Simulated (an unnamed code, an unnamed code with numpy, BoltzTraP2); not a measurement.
# Strain and the band edges of AlP, part 2 of 2

Wanted: volume and shear deformation potentials of AlP, with elastic constants from the same runs.

unnamed code; DFT LDA, scalar-relativistic, plane waves, PAW.

So far. Step 7 (Strained cell: along z, -0.5 %): The run ends at a pressure of -0.39 GPa.

The database entry behind the starting cell differs from later determinations by our own check (0.1 to 0.3 % short, probably kX units), so it need not match the best structure at ambient conditions.

## Step 9: Strained cell: shear along [111], -0.5 %

The same strain reversed: the difference of the two runs gives the linear term.

The cell differs from the one that the last finished run ended in (a 3.874 → 3.835 Å, b 3.874 → 3.835 Å, c 3.874 → 3.835 Å, α 59.3 → 60.7°, β 59.3 → 60.7°, γ 59.3 → 60.7°).

File input.yaml:

```yaml
crystal:
  lattice:
    - [-0.027255, 2.7118725, 2.7118725]
    - [2.7118725, -0.027255, 2.7118725]
    - [2.7118725, 2.7118725, -0.027255]
  atoms:
    - { symbol: Al, position: [0.0, 0.0, 0.0] }
    - { symbol: P, position: [0.75, 0.75, 0.75] }
kpoints:
  mp_grid: { grid: [8, 8, 8] }
hamiltonian:
  xc: lda
scf:
  occupations: { method: gaussian, width: 0.01 }
  n_extra_bands: 8
output:
  forces: true
  stress: true
  eigenvalues: true
  eigenstates:
    kpoints: [[0.0, 0.5, 0.5], [0.5, 0.0, 0.5], [0.5, 0.5, 0.0], [0.0, 0.0, 0.0]]
  write_potential: true
  volumetric_format: npy
relax:
  adjacent_minimum: "off"
  f_tol: 0.002
  max_steps: 30
```

The run is started by

```console
$ dft run input.yaml --threads 2 --pin off --max-ram 5120MiB --backend cpu --events-out ev --progress --plain --runs-dir out
```

Numbers of over 12 decimals in the logs are rounded to 6 here.

The log of the run:

```text
[...]
Crystal: 2 atoms, lattice volume = 40.489 Å³
Basis set: ecut = 420 eV, 779 PW (Γ)
Bands: 12, of which v1, the nominal top of the filled ones, is band 4 counted from 1 (3 counted from 0)
Symmetry: 6 space group operations
[...]
k-points: 65 of 512 (time reversal used)
[...]
k-point 64: bands = [-4.8637, -0.6454, 4.0736, 4.0736, 7.4667, 9.5661, 9.5661, 12.9177, ... 4 higher]
--- Relaxed structure (3 steps of the walk, 3 accepted, 0 SCFs on fresh bases) ---
  F+E_penalty+E_count = -1240.03806319 eV   max|allowed force component| = 4.542e-4 eV/Å
  atoms:
    - { symbol: Al, position: [0.000767281, 0.000767281, 0.000767281] }
    - { symbol: P, position: [0.749233, 0.749233, 0.749233] }
[key lines of the parts left out:]
SCF converged after 4 iterations
Free energy (F): -1240.038063 eV
Fermi energy:    5.671226 eV
P = ⅓ Tr σ = -0.8283 GPa (-8.283 kbar)
```

Wall time 5.4 s (2 threads of Arm Neoverse V1, shared host); peak memory 0.32 GiB; 10 s of CPU time.

From the run's Fermi level; bands 1 to 4 are filled. Levels at the listed points:

```
 k1   k2   k3  band 2 (eV)  band 3 (eV)  band 4 (eV)  band 5 (eV)  band 6 (eV)  band 7 (eV)
  0  0.5  0.5       -6.125       -2.942       -2.819       0.6744        1.581        10.12
0.5    0  0.5       -6.125       -2.942       -2.819       0.6744        1.581        10.12
0.5  0.5    0       -6.125       -2.942       -2.819       0.6744        1.581        10.12
  0    0    0      -0.7972      -0.7972      -0.6743        2.375        3.664        3.664
```

The relaxation ends 0.5 meV an atom lower, with a largest force component of 4.5e-4 eV/Å.

## Step 10: Deformation potentials

Levels of different cells share no zero. Differences between bands need none; single edges are taken against the potential at the nuclei.

This step: DFT LDA, scalar-relativistic, plane waves, PAW (unnamed code with numpy post-processing).

This step gave:

```
bulk modulus                            : 86.7 GPa
conduction volume potential             : 3.157 eV, from the electrostatic potential at the nuclei
valence volume potential                : 1.256 eV, from the electrostatic potential at the nuclei
C11                                     : 129.4 GPa
C12                                     : 65.2 GPa
C44                                     : 61.4 GPa
shear deformation potential b           : -1.58 eV (Bir-Pikus, valence band at Γ)
shear deformation potential d           : -4.801 eV (Bir-Pikus, valence band at Γ)
Ξu of the X valleys                     : 5.246 eV, Herring-Vogt Xi_u of that conduction valley
volume deformation potential of the gap : 1.902 eV, dE_gap/dlnV
pressure coefficient of the gap         : -21.9 meV/GPa
```

Central differences at +-0.005; hydro per unit volume strain; trig: xy = yz = xz; mean over a degenerate set; potential at the nuclei: smooth potential under a Gaussian of 0.2 Å, mean over atoms; neither reference gives absolute potentials. Deformation, by row:

```
strain        band  point  kx (Å⁻¹)  ky (Å⁻¹)  kz (Å⁻¹)  dE/d(strain), from the electrostatic potential at the nuclei (eV)  the same from the deepest semicore band (eV)  lowest branch less the mean (eV)  highest branch less the mean (eV)
 hydro  conduction      X    -1.153         0         0                                                              3.157                                             -                                 -                                  -
 hydro     valence      Γ         0         0         0                                                              1.256                                             -                                 0                                  0
    zz  conduction      X    -1.153         0         0                                                              1.412                                             -                                 -                                  -
    zz  conduction      X         0         0    -1.153                                                              6.658                                             -                                 -                                  -
    zz     valence      Γ         0         0         0                                                              1.255                                             -                            -3.161                               1.58
  trig  conduction      X    -1.153         0         0                                                              0.016                                             -                                 -                                  -
  trig     valence      Γ         0         0         0                                                             -0.002                                             -                            -16.63                              8.316
```

One per cent more volume, by uniform scaling, moves the gap of 1.44 eV by +19 meV.

## Step 11: Outcome

```json
{
 "bulk modulus": "86.7 GPa",
 "conduction volume potential": "3.157 eV, from the electrostatic potential at the nuclei",
 "valence volume potential": "1.256 eV, from the electrostatic potential at the nuclei",
 "C11": "129.4 GPa",
 "C12": "65.2 GPa",
 "C44": "61.4 GPa",
 "shear deformation potential b": "-1.58 eV (Bir-Pikus, valence band at Γ)",
 "shear deformation potential d": "-4.801 eV (Bir-Pikus, valence band at Γ)",
 "Ξu of the X valleys": "5.246 eV, Herring-Vogt Xi_u of that conduction valley",
 "volume deformation potential of the gap": "1.902 eV, dE_gap/dlnV",
 "pressure coefficient of the gap": "-21.9 meV/GPa"
}
```

The gap changes by 1.90 eV per unit of uniform volume strain, and by -22 meV per GPa of hydrostatic pressure. Uniform shrinking of the cell narrows the gap. A stretch along a cube axis splits the equivalent conduction valleys, which repopulates them and changes the conductivity mass. Differences between bands need no reference. Shifts of a single edge depend on the reference, and the one used here is not absolute. Without spin–orbit coupling the valence top is threefold; the coupling would split off one band and change the heavy-hole masses.

[Launcher and loader lines and one remark on files are left out of these logs.]

[Logs are printed without paths, hosts, clocks, repeated set-up lines and the standing remarks that a program may print on its own settings, such as how far it seeks lower states.]

[Hosts, paths, dates, database ids (printed as entryN), source tags and the programs' standing remarks are cut or masked in the printed files.]
